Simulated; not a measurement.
# Y_Zn in ZnO (P6_3mc), charge −1

How does the lattice of ZnO (P6_3mc) respond to Y_Zn at charge −1, and which states lie at the filling edge? The model is a cell of 72 host atoms with 1 Zn taken out and 1 Y put in.

Program: an electronic-structure code. Level of theory: plane-wave PAW DFT, r2SCAN; relaxation and single points of a defect supercell at fixed charge in a uniform background. Results are calculated unless marked as measured.

### 1. The structure

The cell holds 72 atoms: 35 Zn, 36 O and 1 Y. Cell: a = 9.705 Å, b = 9.705 Å, c = 10.424 Å, α = 90.0°, β = 90.0°, γ = 120.0°. It derives from ZnO (space group P6_3mc). Nearest the centre at fractional (0.444, 0.556, 0.500): Y38 at 0.00 Å, O11 at 1.97 Å, O43 at 1.97 Å, O35 at 1.97 Å, O40 at 1.98 Å, Zn9 at 3.21 Å, Zn41 at 3.21 Å, Zn13 at 3.21 Å. The cell carries charge −1.

The host's dielectric constants go in as inputs: (5.30, 5.30, 5.34) for the electrons alone, (10.07, 10.07, 10.93) with the ions, from a response run on this crystal (DFPT, PBEsol) at that run's own cell.

The cell's shortest repeat is 9.7 Å.

The total moment is held at 2 μB.

### 2. Geometry, r2SCAN

Each atom starts 0.05 Å or so off its site in a random direction: a symmetric start keeps its symmetry, and would miss off-centre moves and Jahn–Teller distortions. Forces are taken at one point at (¼, ¼, ¼). The cell holds 1 electron more than the neutral one, with a uniform background that keeps it neutral on the whole. The moment is locked at 2 μB to get this spin state; other moments, where tried, are runs of their own.

Input file qm1_M2.relax/input.yaml:

```yaml
crystal:
  lattice:
    - [9.70468648, 0.0, 0.0]
    - [-4.85234324, 8.40450503, 0.0]
    - [0.0, 0.0, 10.424417]
  atoms:
    - { symbol: Zn, position: [0.22222222, 0.11111111, 0.25020876] }
    - { symbol: Zn, position: [0.11111111, 0.22222222, 0.00020876] }
    - { symbol: O, position: [0.22222222, 0.11111111, 0.43994624] }
    - { symbol: O, position: [0.11111111, 0.22222222, 0.18994624] }
    - { symbol: Zn, position: [0.22222222, 0.11111111, 0.75020876] }
    - { symbol: Zn, position: [0.11111111, 0.22222222, 0.50020876] }
    - { symbol: O, position: [0.22222222, 0.11111111, 0.93994624] }
    - { symbol: O, position: [0.11111111, 0.22222222, 0.68994624] }
    - { symbol: Zn, position: [0.22222222, 0.44444444, 0.25020876] }
    - { symbol: Zn, position: [0.11111111, 0.55555556, 0.00020876] }
    - { symbol: O, position: [0.22222222, 0.44444444, 0.43994624] }
    - { symbol: O, position: [0.11111111, 0.55555556, 0.18994624] }
    - { symbol: Zn, position: [0.22222222, 0.44444444, 0.75020876] }
    - { symbol: Zn, position: [0.11111111, 0.55555556, 0.50020876] }
    - { symbol: O, position: [0.22222222, 0.44444444, 0.93994624] }
    - { symbol: O, position: [0.11111111, 0.55555556, 0.68994624] }
    - { symbol: Zn, position: [0.22222222, 0.77777778, 0.25020876] }
    - { symbol: Zn, position: [0.11111111, 0.88888889, 0.00020876] }
    - { symbol: O, position: [0.22222222, 0.77777778, 0.43994624] }
    - { symbol: O, position: [0.11111111, 0.88888889, 0.18994624] }
    - { symbol: Zn, position: [0.22222222, 0.77777778, 0.75020876] }
    - { symbol: Zn, position: [0.11111111, 0.88888889, 0.50020876] }
    - { symbol: O, position: [0.22222222, 0.77777778, 0.93994624] }
    - { symbol: O, position: [0.11111111, 0.88888889, 0.68994624] }
    - { symbol: Zn, position: [0.55555556, 0.11111111, 0.25020876] }
    - { symbol: Zn, position: [0.44444444, 0.22222222, 0.00020876] }
    - { symbol: O, position: [0.55555556, 0.11111111, 0.43994624] }
    - { symbol: O, position: [0.44444444, 0.22222222, 0.18994624] }
    - { symbol: Zn, position: [0.55555556, 0.11111111, 0.75020876] }
    - { symbol: Zn, position: [0.44444444, 0.22222222, 0.50020876] }
    - { symbol: O, position: [0.55555556, 0.11111111, 0.93994624] }
    - { symbol: O, position: [0.44444444, 0.22222222, 0.68994624] }
    - { symbol: Zn, position: [0.55555556, 0.44444444, 0.25020876] }
    - { symbol: Zn, position: [0.44444444, 0.55555556, 0.00020876] }
    - { symbol: O, position: [0.55555556, 0.44444444, 0.43994624] }
    - { symbol: O, position: [0.44444444, 0.55555556, 0.18994624] }
    - { symbol: Zn, position: [0.55555556, 0.44444444, 0.75020876] }
    - { symbol: "Y", position: [0.44444444, 0.55555556, 0.50020876] }
    - { symbol: O, position: [0.55555556, 0.44444444, 0.93994624] }
    - { symbol: O, position: [0.44444444, 0.55555556, 0.68994624] }
    - { symbol: Zn, position: [0.55555556, 0.77777778, 0.25020876] }
    - { symbol: Zn, position: [0.44444444, 0.88888889, 0.00020876] }
    - { symbol: O, position: [0.55555556, 0.77777778, 0.43994624] }
    - { symbol: O, position: [0.44444444, 0.88888889, 0.18994624] }
    - { symbol: Zn, position: [0.55555556, 0.77777778, 0.75020876] }
    - { symbol: Zn, position: [0.44444444, 0.88888889, 0.50020876] }
    - { symbol: O, position: [0.55555556, 0.77777778, 0.93994624] }
    - { symbol: O, position: [0.44444444, 0.88888889, 0.68994624] }
    - { symbol: Zn, position: [0.88888889, 0.11111111, 0.25020876] }
    - { symbol: Zn, position: [0.77777778, 0.22222222, 0.00020876] }
    - { symbol: O, position: [0.88888889, 0.11111111, 0.43994624] }
    - { symbol: O, position: [0.77777778, 0.22222222, 0.18994624] }
    - { symbol: Zn, position: [0.88888889, 0.11111111, 0.75020876] }
    - { symbol: Zn, position: [0.77777778, 0.22222222, 0.50020876] }
    - { symbol: O, position: [0.88888889, 0.11111111, 0.93994624] }
    - { symbol: O, position: [0.77777778, 0.22222222, 0.68994624] }
    - { symbol: Zn, position: [0.88888889, 0.44444444, 0.25020876] }
    - { symbol: Zn, position: [0.77777778, 0.55555556, 0.00020876] }
    - { symbol: O, position: [0.88888889, 0.44444444, 0.43994624] }
    - { symbol: O, position: [0.77777778, 0.55555556, 0.18994624] }
    - { symbol: Zn, position: [0.88888889, 0.44444444, 0.75020876] }
    - { symbol: Zn, position: [0.77777778, 0.55555556, 0.50020876] }
    - { symbol: O, position: [0.88888889, 0.44444444, 0.93994624] }
    - { symbol: O, position: [0.77777778, 0.55555556, 0.68994624] }
    - { symbol: Zn, position: [0.88888889, 0.77777778, 0.25020876] }
    - { symbol: Zn, position: [0.77777778, 0.88888889, 0.00020876] }
    - { symbol: O, position: [0.88888889, 0.77777778, 0.43994624] }
    - { symbol: O, position: [0.77777778, 0.88888889, 0.18994624] }
    - { symbol: Zn, position: [0.88888889, 0.77777778, 0.75020876] }
    - { symbol: Zn, position: [0.77777778, 0.88888889, 0.50020876] }
    - { symbol: O, position: [0.88888889, 0.77777778, 0.93994624] }
    - { symbol: O, position: [0.77777778, 0.88888889, 0.68994624] }
  host:
    repeats: [3, 3, 2]
    atoms:
      - { symbol: Zn, position: [0.66666667, 0.33333333, 0.50041752] }
      - { symbol: Zn, position: [0.33333333, 0.66666667, 0.00041752] }
      - { symbol: O, position: [0.66666667, 0.33333333, 0.87989248] }
      - { symbol: O, position: [0.33333333, 0.66666667, 0.37989248] }
total_charge: -1
basis:
  ecutwfc: 500
  xc_grid: 2
hamiltonian:
  xc: r2scan
  pseudopotentials: { kind: paw, paw: { folder: soft_1 } }
kpoints:
  mp_grid: { grid: [1, 1, 1], shift: [0.25, 0.25, 0.25] }
magnetization:
  spin_polarized: true
  initial_magnetization: 2
  spin_locking: { lock_magnetization: hard }
scf:
  occupations: { method: fixed }
  max_iter: 60
output:
  forces: true
  charged_corrections:
    epsilon: [5.3, 5.3, 5.34]
    static_epsilon: [10.07, 10.07, 10.93]
    defect_position: [0.444444, 0.555556, 0.500209]
relax:
  f_tol: 0.02
  max_steps: 80
  random_displacement: { amplitude: 0.05, seed: 9782 }
checkpoint:
  write: "../qm1_M2.relax.run"
  compress: false
  write_wavefunctions: true
  write_every: 100000
```

Started as:

```
> dft run input.yaml --threads 4 --pin off --max-ram 15073MiB --backend cpu --events-out ev --progress --plain --runs-dir out
```

Numbers of over 12 decimals in the logs are rounded to 6 here.

What it wrote:

```text
[... repeated set-up lines and file paths are left out, and long positions are rounded to six places ...]
Warning: This run holds its total moment fixed (magnetization.spin_locking.lock_magnetization: hard) and mixes its density by anderson or broyden (scf.mixing.algorithm, typed or taken by auto). [...]
Engine: dft, aarch64-unknown-linux-gnu
Pseudopotentials: kind: paw
Pseudopotential: Zn, paw, valence charge 12, recommended cutoff 500 eV (meta_gga), soft_1/Zn.paw
Pseudopotential: O, paw, valence charge 6, recommended cutoff 500 eV (meta_gga), soft_1/O.paw
Pseudopotential: Y, paw, valence charge 11, recommended cutoff 500 eV (meta_gga), soft_1/Y.paw
Functional definition: r2SCAN
  parameter k0 = 0.174
  parameter k1 = 0.065
  parameter a1 = 4.9479
  exchange = r2scan_x(k0 = k0, k1 = k1, a1 = a1)
  correlation = r2scan_c
Crystal: 72 atoms, lattice volume = 850.248 Å³
Basis set: ecut = 500 eV, 21561 PW (Γ), exchange–correlation on 144×144×160 points (8 copies of the dense FFT grid, shifted against one another)
Bands: 397, of which v1, the nominal top of the filled ones, is band 324 counted from 1 (323 counted from 0)
Symmetry: 1 space group operations
k-points: 1
Non-local potential: Zn, projectors of the file, l = 0: 2, l = 1: 2, l = 2: 3, l = 3: 1
Non-local potential: O, projectors of the file, l = 0: 2, l = 1: 2, l = 2: 1
Non-local potential: Y, projectors of the file, l = 0: 3, l = 1: 2, l = 2: 2, l = 3: 1
PAW form: soft (Blöchl's): semilocal exchange-correlation on the pseudo side does not see the compensation charge
PAW frozen core: Zn, regenerated for the run's functional (the file was generated under x = pbe(κ = 0.804, μ = 0.219515), c = pbe(β = 0.066725))
PAW frozen core: O, regenerated for the run's functional (the file was generated under x = pbe(κ = 0.804, μ = 0.219515), c = pbe(β = 0.066725))
PAW frozen core: Y, regenerated for the run's functional (the file was generated under x = pbe(κ = 0.804, μ = 0.219515), c = pbe(β = 0.066725))
PAW one-centre angular grid: Zn, 590 points (default); XC on 160 Gauss nodes
PAW one-centre angular grid: O, 302 points (default); XC on 160 Gauss nodes
PAW one-centre angular grid: Y, 590 points (default); XC on 160 Gauss nodes
Initial density: superposition of atomic densities (chi_scale 0.1, normalization cell, long waves kept (reshape's long-wave potential 0.11 eV rms))
Starting moments: Σ|m| = 2 μB on 72 of 72 sites
Initial wavefunctions: pseudopotential atomic-orbital guess
Functional: x = r2scan, c = r2scan; τ floored in thin density (d = 2e-4 eV/Å³)
SCF iter   1: F=—  HF=-140756.840968 eV  |F-HF|=—  |Δ(HF+E_count)|=         —  Δρ=5.98e-2 (↑5.50e-2 ↓5.98e-2)  dr2=6.18e1  dr2_τ=4.86e-1  dr2_m=5.99e-2  M=2.000 μB ∫|m|=2.000 μB  β_m=1.20  ethr=3.10e-3  ⟨swp⟩=5.0  Hψ=2906  notcnv=0  defer=138
preconditioner: auto → Resta (q_TF=auto, 2.608 Å⁻¹)  ε∞=5.8  [insulator: Δε(μ)=0.214 eV  Ē_g=14.748 eV  n_scr=242 (ndim 8)  ℏωp=32.4 eV  f_vac=0.000  ε∞_Penn≈5.8]
spin=Collinear: Resta preconditioning applied to the charge; magnetization (m = ρ↑ − ρ↓) channel mixes plain (no charge-response kernel on spin).
SCF iter   2: F=—  HF=-140744.519142 eV  |F-HF|=—  |Δ(HF+E_count)|=    1.23e1  Δρ=3.09e-2 (↑3.09e-2 ↓3.04e-2)  dr2=2.08e1  dr2_τ=8.56e-2  dr2_m=1.13e-3  M=2.000 μB ∫|m|=2.045 μB  β_m=1.20  ethr=3.10e-3  ⟨swp⟩=2.0  Hψ=1443  notcnv=0  defer=139  κ⁻¹=1.0e0(r=1)
SCF iter   3: F=—  HF=-140742.332916 eV  |F-HF|=—  |Δ(HF+E_count)|=    2.19e0  Δρ=8.96e-3 (↑8.74e-3 ↓8.96e-3)  dr2=2.90e0  dr2_τ=1.51e-2  dr2_m=3.70e-3  M=2.000 μB ∫|m|=2.084 μB  β_m=1.20  ethr=3.10e-3  ⟨swp⟩=2.0  Hψ=1232  notcnv=0  defer=139  κ⁻¹=2.4e-2(r=2)
SCF iter   4: F=—  HF=-140741.837195 eV  |F-HF|=—  |Δ(HF+E_count)|=   4.96e-1  Δρ=4.48e-3 (↑4.06e-3 ↓4.48e-3)  dr2=4.81e-1  dr2_τ=5.84e-3  dr2_m=4.63e-3  M=2.000 μB ∫|m|=2.089 μB  β_m=1.20  ethr=4.47e-4  ⟨swp⟩=2.0  Hψ=1376  notcnv=0  defer=141  κ⁻¹=1.1e-2(r=3)
SCF iter   5: F=—  HF=-140742.085685 eV  |F-HF|=—  |Δ(HF+E_count)|=   2.48e-1  Δρ=3.47e-3 (↑3.47e-3 ↓3.21e-3)  dr2=1.74e-1  dr2_τ=1.57e-3  dr2_m=3.61e-4  M=2.000 μB ∫|m|=2.094 μB  β_m=1.20  ethr=7.43e-5  ⟨swp⟩=2.0  Hψ=1310  notcnv=0  defer=142  κ⁻¹=1.1e-3(r=4)
SCF iter   6: F=—  HF=-140742.171040 eV  |F-HF|=—  |Δ(HF+E_count)|=   8.54e-2  Δρ=1.52e-3 (↑1.08e-3 ↓1.52e-3)  dr2=3.43e-2  dr2_τ=2.75e-4  dr2_m=7.28e-4  M=2.000 μB ∫|m|=2.093 μB  β_m=1.20  ethr=2.69e-5  ⟨swp⟩=3.0  Hψ=1308  notcnv=0  defer=142  κ⁻¹=5.7e-4(r=5)
SCF iter   7: F=—  HF=-140742.157507 eV  |F-HF|=—  |Δ(HF+E_count)|=   1.35e-2  Δρ=5.00e-4 (↑5.00e-4 ↓4.80e-4)  dr2=5.07e-3  dr2_τ=5.49e-5  dr2_m=2.05e-5  M=2.000 μB ∫|m|=2.092 μB  β_m=1.20  ethr=5.29e-6  ⟨swp⟩=3.0  Hψ=1399  notcnv=0  defer=142  κ⁻¹=8.6e-5(r=6)
SCF iter   8: F=—  HF=-140742.159938 eV  |F-HF|=—  |Δ(HF+E_count)|=   2.43e-3  Δρ=2.97e-4 (↑2.97e-4 ↓2.97e-4)  dr2=1.15e-3  dr2_τ=1.58e-5  dr2_m=4.98e-6  M=2.000 μB ∫|m|=2.092 μB  β_m=1.20  ethr=7.82e-7  ⟨swp⟩=2.0  Hψ=1378  notcnv=0  defer=142  κ⁻¹=1.4e-5(r=7)
SCF iter   9: F=—  HF=-140742.164287 eV  |F-HF|=—  |Δ(HF+E_count)|=   4.35e-3  Δρ=2.43e-4 (↑2.43e-4 ↓2.43e-4)  dr2=6.97e-4  dr2_τ=4.66e-6  dr2_m=1.09e-6  M=2.000 μB ∫|m|=2.091 μB  β_m=1.20  ethr=1.77e-7  ⟨swp⟩=2.0  Hψ=1310  notcnv=0  defer=142  κ⁻¹=4.1e-6(r=8)
SCF iter  10: F=—  HF=-140742.165462 eV  |F-HF|=—  |Δ(HF+E_count)|=   1.17e-3  Δρ=1.40e-4 (↑1.40e-4 ↓1.40e-4)  dr2=2.96e-4  dr2_τ=1.78e-6  dr2_m=1.16e-7  M=2.000 μB ∫|m|=2.091 μB  β_m=1.20  ethr=1.08e-7  ⟨swp⟩=2.0  Hψ=1185  notcnv=0  defer=142  κ⁻¹=1.6e-6(r=8)
SCF iter  11: F=—  HF=-140742.165786 eV  |F-HF|=—  |Δ(HF+E_count)|=   3.24e-4  Δρ=5.19e-5 (↑5.19e-5 ↓4.76e-5)  dr2=6.42e-5  dr2_τ=4.15e-7  dr2_m=3.10e-7  M=2.000 μB ∫|m|=2.091 μB  β_m=1.20  ethr=4.57e-8  ⟨swp⟩=2.0  Hψ=1152  notcnv=0  defer=142  κ⁻¹=2.7e-6(r=8)
SCF iter  12: F=—  HF=-140742.165748 eV  |F-HF|=—  |Δ(HF+E_count)|=   3.71e-5  Δρ=2.10e-5 (↑2.08e-5 ↓2.10e-5)  dr2=1.41e-5  dr2_τ=1.01e-7  dr2_m=9.80e-8  M=2.000 μB ∫|m|=2.091 μB  β_m=1.20  ethr=9.90e-9  ⟨swp⟩=2.0  Hψ=978  notcnv=0  defer=142  κ⁻¹=1.3e-5(r=8)
SCF iter  13: F=-140742.165752 eV  HF=-140742.165749 eV  |F-HF|=2.49e-6  |Δ(HF+E_count)|=   9.79e-7  Δρ=1.21e-5 (↑1.10e-5 ↓1.21e-5)  dr2=2.01e-6  dr2_τ=2.50e-8  dr2_m=4.73e-8  M=2.000 μB ∫|m|=2.091 μB  ethr=1.54e-9  ⟨swp⟩=3.5  Hψ=2073  notcnv=0
SCF 1 converged in 13 iterations: F = -140742.165752 eV  dr2 = 2.01e-6
  greatest PAW one-centre occupation: 0.997 electrons in one spin orbital (limit 2), on the Y atom at site 37 (counted from 0), in its partial waves of l = 0
[...]
relax step   6: F+E_penalty+E_count = -140744.45053823 eV  Δ(F+E_penalty+E_count) = -1.816e-3 eV  max|allowed force component| = 8.553e-2 eV/Å  Δτ_max = 0.0324 Å  (10 SCF iters, dr2 threshold 5.22e-7 eV, accepted)
relax step   7: F+E_penalty+E_count = -140744.45621835 eV  Δ(F+E_penalty+E_count) = -5.680e-3 eV  max|allowed force component| = 1.124e-2 eV/Å  Δτ_max = 0.0135 Å  (7 SCF iters, dr2 threshold 3.86e-6 eV, accepted)
iter 1 solved again at ethr=1.12e-10 eV; its pass at ethr=3.10e-3 eV (dr2=7.27e-7 eV) is discarded
SCF iter   1: F=—  HF=-140744.456218 eV  |F-HF|=—  |Δ(HF+E_count)|=         —  Δρ=4.18e-6 (↑4.18e-6 ↓3.94e-6)  dr2=7.26e-7  dr2_τ=4.91e-9  dr2_m=1.57e-8  M=2.000 μB ∫|m|=2.092 μB  β_m=1.20  ethr=1.12e-10  ⟨swp⟩=1.0  Hψ=2016  notcnv=0  defer=136
SCF iter   2: F=—  HF=-140744.456218 eV  |F-HF|=—  |Δ(HF+E_count)|=   4.62e-8  Δρ=2.88e-6 (↑2.81e-6 ↓2.88e-6)  dr2=4.50e-7  dr2_τ=1.74e-9  dr2_m=7.75e-10  M=2.000 μB ∫|m|=2.092 μB  β_m=1.20  ethr=1.12e-10  ⟨swp⟩=1.5  Hψ=660  notcnv=0  defer=136  κ⁻¹=1.0e0(r=1)
SCF iter   3: F=—  HF=-140744.456219 eV  |F-HF|=—  |Δ(HF+E_count)|=   7.21e-8  Δρ=1.55e-6 (↑1.55e-6 ↓1.54e-6)  dr2=1.37e-7  dr2_τ=5.45e-10  dr2_m=2.74e-9  M=2.000 μB ∫|m|=2.092 μB  β_m=1.20  ethr=6.94e-11  ⟨swp⟩=2.5  Hψ=1304  notcnv=0  defer=136  κ⁻¹=1.9e-1(r=2)
SCF iter   4: F=-140744.456219 eV  HF=-140744.456219 eV  |F-HF|=1.33e-8  |Δ(HF+E_count)|=   1.10e-8  Δρ=7.65e-7 (↑7.64e-7 ↓7.65e-7)  dr2=3.13e-8  dr2_τ=1.30e-10  dr2_m=4.07e-10  M=2.000 μB ∫|m|=2.092 μB  ethr=1.54e-11  ⟨swp⟩=3.5  Hψ=2093  notcnv=0
SCF 8 converged in 4 iterations: F = -140744.456219 eV  dr2 = 3.13e-8
relax step   8: F+E_penalty+E_count = -140744.45621855 eV  Δ(F+E_penalty+E_count) = -2.079e-7 eV  max|allowed force component| = 1.136e-2 eV/Å  Δτ_max = 0.0000 Å  (4 SCF iters, accepted)
NSCF: frozen V_eff on 1 k-points
the band table was solved once a step of the walk had ended and its energy, with any forces and stress, was formed, with the checks that follow a solve (3141 applications of the Hamiltonian). They found nothing against the state; [...]
iter 1 solved again at ethr=4.82e-12 eV; its pass at ethr=3.10e-3 eV (dr2=3.13e-8 eV) is discarded
SCF iter   1: F=—  HF=-140744.456219 eV  |F-HF|=—  |Δ(HF+E_count)|=         —  Δρ=7.65e-7 (↑7.64e-7 ↓7.65e-7)  dr2=3.13e-8  dr2_τ=1.30e-10  dr2_m=4.07e-10  M=2.000 μB ∫|m|=2.092 μB  β_m=1.20  ethr=4.82e-12  ⟨swp⟩=3.0  Hψ=2856  notcnv=0
SCF iter   2: F=-140744.456219 eV  HF=-140744.456219 eV  |F-HF|=4.60e-9  |Δ(HF+E_count)|=   2.65e-9  Δρ=5.54e-7 (↑5.29e-7 ↓5.54e-7)  dr2=1.85e-8  dr2_τ=6.06e-11  dr2_m=3.61e-11  M=2.000 μB ∫|m|=2.092 μB  ethr=4.82e-12  ⟨swp⟩=2.0  Hψ=1450  notcnv=0
SCF 9 converged in 2 iterations: F = -140744.456219 eV  dr2 = 1.85e-8
NSCF: frozen V_eff on 1 k-points
the band table was solved once a step of the walk had ended and its energy, with any forces and stress, was formed, with the checks that follow a solve (2247 applications of the Hamiltonian). They found nothing against the state; [...]
SCF converged after 2 iterations
Stability not checked: this state was not tested for a lower state beside it, because the mixer in use, unlike msr1, does not test its closes by its own steps (another_mixer; see scf.mixing.algorithm and scf.lower_state_search)
Magnetization: 2.0000 μB (325.0000 up, 323.0000 down)
Absolute magnetization: 2.1190 μB (∫|ρ↑−ρ↓|, with the PAW one-centre terms)
Spin contamination: 0.0007 ħ² per cell (⟨S²⟩ above its minimum at these occupations)
Per-site moments (μB) at R_I (Å): [(0.00402199, 0.809703), (0.00274578, 0.807570), (0.026373, 0.810319), [... 69 left out ...]
Free energy (F): -140744.456219 eV
Harris-Foulkes:  -140744.456219 eV  (|F-HF|=4.60e-9)
Internal energy: -140744.456219 eV  (E = F + TS)
E sigma→0 (E₀):  -140744.456219 eV
Fermi energy:    10.155111 (↑ 10.521549, ↓ 6.957652) eV
--- Per-component energies (eV) ---
  E_band       = 838.480523
  E_kinetic    = 11548.082388
  E_local      = -78714.665335  (includes V_loc(G=0)·N_el)
  E_nonlocal   = 31007.654164
  E_hartree    = 29707.000676
  E_xc         = -5168.881435
  E_vxc        = -5693.494460  (∫ρ·V_xc dr)
  E_paw        = -75918.360872  (= ΣΔE_a)
  E_vpaw       = -17057.833143  (= ΣTr[D̂ρ^β])
  E_aug_tail   = 0.011597  (compensation charges beyond the density's cutoff)
  E_vtau       = 334.724260  (kinetic-family band-sum trace: ∫τ·v_τ [+ j·A + Jᵃ·Aᵃ] dr)
  E_ewald      = -53197.601978
  E_core_change = -7.695423  (= ΣΔE_core)
  E_smearing   = -0.000000  (= −TS)
  E_closure    = -0.000000  (closes the sum)
  E_deformation_potential = -14.477872  (in the stress; not in F)
  Σ components = -140744.456219   (vs F -140744.456219, Δ=0.00e0)
--- Forces (eV/Å), atoms counted from 1 ---
  atom   1  Zn     0.00508053    -0.00595758     0.00113473
  atom   2  Zn    -0.00110941    -0.00290904     0.00055495
  [... 6 atoms left out ...]
  atom   9  Zn    -0.00385006     0.00117017    -0.00426230
  [... 1 atom left out ...]
  atom  11  O      0.00914772     0.00206020     0.00175963
  [... 1 atom left out ...]
  atom  13  Zn    -0.00482636     0.00233719    -0.00356362
  [... 19 atoms left out ...]
  atom  33  Zn     0.00518625    -0.00508069     0.00046896
  [... 1 atom left out ...]
  atom  35  O     -0.00806718     0.00297299     0.00054699
  [... 2 atoms left out ...]
  atom  38  Y      0.00417505    -0.00147619     0.00892227
  [... 1 atom left out ...]
  atom  40  O     -0.00324360    -0.00187134    -0.00434262
  atom  41  Zn    -0.00398298     0.00439069     0.00082400
  [... 1 atom left out ...]
  atom  43  O      0.00153589    -0.00067047    -0.00224190
  [... 1 atom left out ...]
  atom  45  Zn    -0.00129739     0.00647607     0.00206279
  [... 27 atoms left out ...]
  max |Σ_I F_I| component: 1.51e-2 eV/Å
--- Charged-cell corrections in eV (Makov–Payne, q = -1.000 e, ε = [10.070, 10.070, 10.930]) ---
  F (periodic)     = -140744.456219  (uncorrected; the corrections below are reported, never added to it)
  E_corr1          = +0.209311  (monopole, q²α_M/2ε̄L, of the cell on which ε is isotropic)
  F Makov-Payne    = -140744.246907  (F + E_corr1; no measured alignment; for a localised charge, not one spread in a band: unchecked)
  no potential alignment in this run, which stands beside a crystal: run the host's input off dft write-host-input, and read the two finished runs by dft place-levels (neither reads a slab, a wire or a sheet, whose cell leaves a vacuum)
--- Band table (eV) ---
  k-point 0 ↑: bands = ["-34.7645", "-14.8998", "-14.8900", "-14.7527", [... 389 left out ...] "17.6913", "17.7555", "17.9364", "17.9799"]
  k-point 0 ↓: bands = ["-34.7601", "-14.8903", "-14.8816", "-14.7426", [... 389 left out ...] "17.7581", "17.8201", "17.9997", "18.0426"]
--- Relaxed structure (8 steps of the walk, 8 accepted, 0 SCFs on fresh bases) ---
  F+E_penalty+E_count = -140744.45621855 eV   max|allowed force component| = 1.136e-2 eV/Å
  atoms:
    - { symbol: Zn, position: [0.221994, 0.110073, 0.248895] }
    - { symbol: Zn, position: [0.111232, 0.220115, -0.001535] }
    [... 6 atoms left out ...]
    - { symbol: Zn, position: [0.212631, 0.439216, 0.243530] }
    [... 1 atom left out ...]
    - { symbol: O, position: [0.201924, 0.434873, 0.435469] }
    [... 1 atom left out ...]
    - { symbol: Zn, position: [0.220951, 0.443074, 0.759133] }
    [... 19 atoms left out ...]
    - { symbol: Zn, position: [0.561304, 0.439468, 0.241242] }
    [... 1 atom left out ...]
    - { symbol: O, position: [0.566647, 0.433350, 0.433547] }
    [... 2 atoms left out ...]
    - { symbol: Y, position: [0.445441, 0.554545, 0.489817] }
    [... 1 atom left out ...]
    - { symbol: O, position: [0.444854, 0.556885, 0.696621] }
    - { symbol: Zn, position: [0.561930, 0.788009, 0.243694] }
    [... 1 atom left out ...]
    - { symbol: O, position: [0.565290, 0.798110, 0.435796] }
    [... 1 atom left out ...]
    - { symbol: Zn, position: [0.558113, 0.780506, 0.759094] }
    [... 27 atoms left out ...]
```

Elapsed: 12 min, on 4 threads of Arm Neoverse V1, shared host; peak memory 5.1 GiB; 48 min of CPU time.

[end of part 1 of 2]

[Logs are printed without paths, hosts, clocks, repeated set-up lines and the standing remarks that a program may print on its own settings, such as how far it seeks lower states.]

[Hosts, paths, dates, database ids (printed as entryN), source tags and the programs' standing remarks are cut or masked in the printed files.]

[A defect's name tells the site on which it was built; relaxed atoms can leave that site.]

[For some hosts the program warned that the k-mesh of the response run may be too coarse for force constants and the static dielectric constant; such warnings are not shown here.]
